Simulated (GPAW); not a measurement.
Two runs for the S K edge of atom 2 in TaS2 (R-3m). Run A: GPAW, LDA, excited-electron core hole (neutral cell), 12-atom cell with 6.6 Å between holes, 6×6×6 k points, dipole transitions, Gaussian full width 0.9 eV up to 4 eV, rising linearly to 3.5 eV at 25 eV, without spin-orbit coupling. Run B differs in one choice.

Energy from the lowest empty level; intensity scaled to a mean of 1 over the first 20 eV:

| E (eV) | A | B |
| --- | --- | --- |
| -2.0 | 0.00 | 0.00 |
| -1.4 | 0.00 | 0.00 |
| -0.8 | 0.02 | 0.02 |
| -0.2 | 0.28 | 0.35 |
| 0.4 | 0.92 | 0.98 |
| 1.0 | 1.11 | 0.94 |
| 1.6 | 0.88 | 0.74 |
| 2.2 | 0.67 | 0.61 |
| 2.8 | 0.88 | 0.97 |
| 3.4 | 1.64 | 1.23 |
| 4.0 | 1.27 | 1.16 |
| 4.6 | 1.03 | 1.22 |
| 5.2 | 0.94 | 1.38 |
| 5.8 | 1.01 | 1.31 |
| 6.4 | 1.22 | 0.85 |
| 7.0 | 1.02 | 0.95 |
| 7.6 | 0.92 | 1.32 |
| 8.2 | 1.10 | 1.55 |
| 8.8 | 1.25 | 1.60 |
| 9.4 | 1.31 | 1.51 |
| 10.0 | 1.33 | 1.39 |
| 10.6 | 1.35 | 1.24 |
| 11.2 | 1.32 | 1.01 |
| 11.8 | 1.17 | 0.80 |
| 12.4 | 0.95 | 0.69 |
| 13.0 | 0.77 | 0.64 |
| 13.6 | 0.69 | 0.63 |
| 14.2 | 0.67 | 0.66 |
| 14.8 | 0.71 | 0.75 |
| 15.4 | 0.79 | 0.85 |
| 16.0 | 0.87 | 0.89 |
| 16.6 | 0.91 | 0.88 |
| 17.2 | 0.89 | 0.85 |
| 17.8 | 0.87 | 0.84 |
| 18.4 | 0.85 | 0.85 |
| 19.0 | 0.86 | 0.88 |
| 19.6 | 0.89 | 0.91 |
| 20.2 | 0.91 | 0.94 |
| 20.8 | 0.93 | 0.96 |
| 21.4 | 0.95 | 0.97 |
| 22.0 | 0.95 | 0.94 |
| 22.6 | 0.92 | 0.88 |
| 23.2 | 0.87 | 0.80 |
| 23.8 | 0.81 | 0.73 |
| 24.4 | 0.74 | 0.67 |
| 25.0 | 0.70 | 0.65 |
| 25.6 | 0.68 | 0.66 |
| 26.2 | 0.68 | 0.68 |
| 26.8 | 0.70 | 0.70 |
| 27.4 | 0.73 | 0.73 |
| 28.0 | 0.76 | 0.76 |
| 28.6 | 0.79 | 0.78 |
| 29.2 | 0.83 | 0.81 |
| 29.8 | 0.87 | 0.85 |
| 30.4 | 0.92 | 0.89 |
| 31.0 | 0.97 | 0.94 |
| 31.6 | 1.02 | 1.00 |

The database entry behind the starting cell has ideal inner coordinates that were not refined, so it need not match the best structure at ambient conditions.

What was changed?
a) the broadening
b) the volume of the cell
c) the size of the supercell
d) the plane-wave cutoff

(c): run B changes the supercell atoms from 12 to 3, and the k mesh follows the cell. Against the first run the r.m.s. difference is 20 %. Another feature, at 8.7 eV (1.61), becomes the highest below 16 eV; the one at 3.5 eV (1.68) is now at 3.4 eV (1.23). Other settings could leave a like mark; this is the one that was changed.

Run times and hardware (GPAW, LDA, TaS2, cutoff 430 eV), all on 4 MPI ranks of Arm Neoverse V2, shared host:

| run | atoms | k-mesh | spectrum's k-mesh | empty bands | core hole | wall time |
| --- | --- | --- | --- | --- | --- | --- |
| SCF | 3 | 9×9×9 | – | – | – | 39 s |
| core-level spectrum | 12 | 5×5×5 | 6×6×6 | 161 | XCH | 11 min |
| core-level spectrum (altered settings) | 3 | 9×9×9 | 11×11×11 | 43 | XCH | 5.8 min |

[Hosts, paths, dates, database ids (printed as entryN), source tags and the programs' standing remarks are cut or masked in the printed files.]

[Lists of maxima count a maximum above −3 eV only where it reaches 4 % of the highest in the window and stands out from its surroundings by 2 % of it (1.5 % where it reaches 55 %); shoulders and weaker maxima are passed over, and of the rest the first, up to two pre-edge ones and the few strongest are named.]
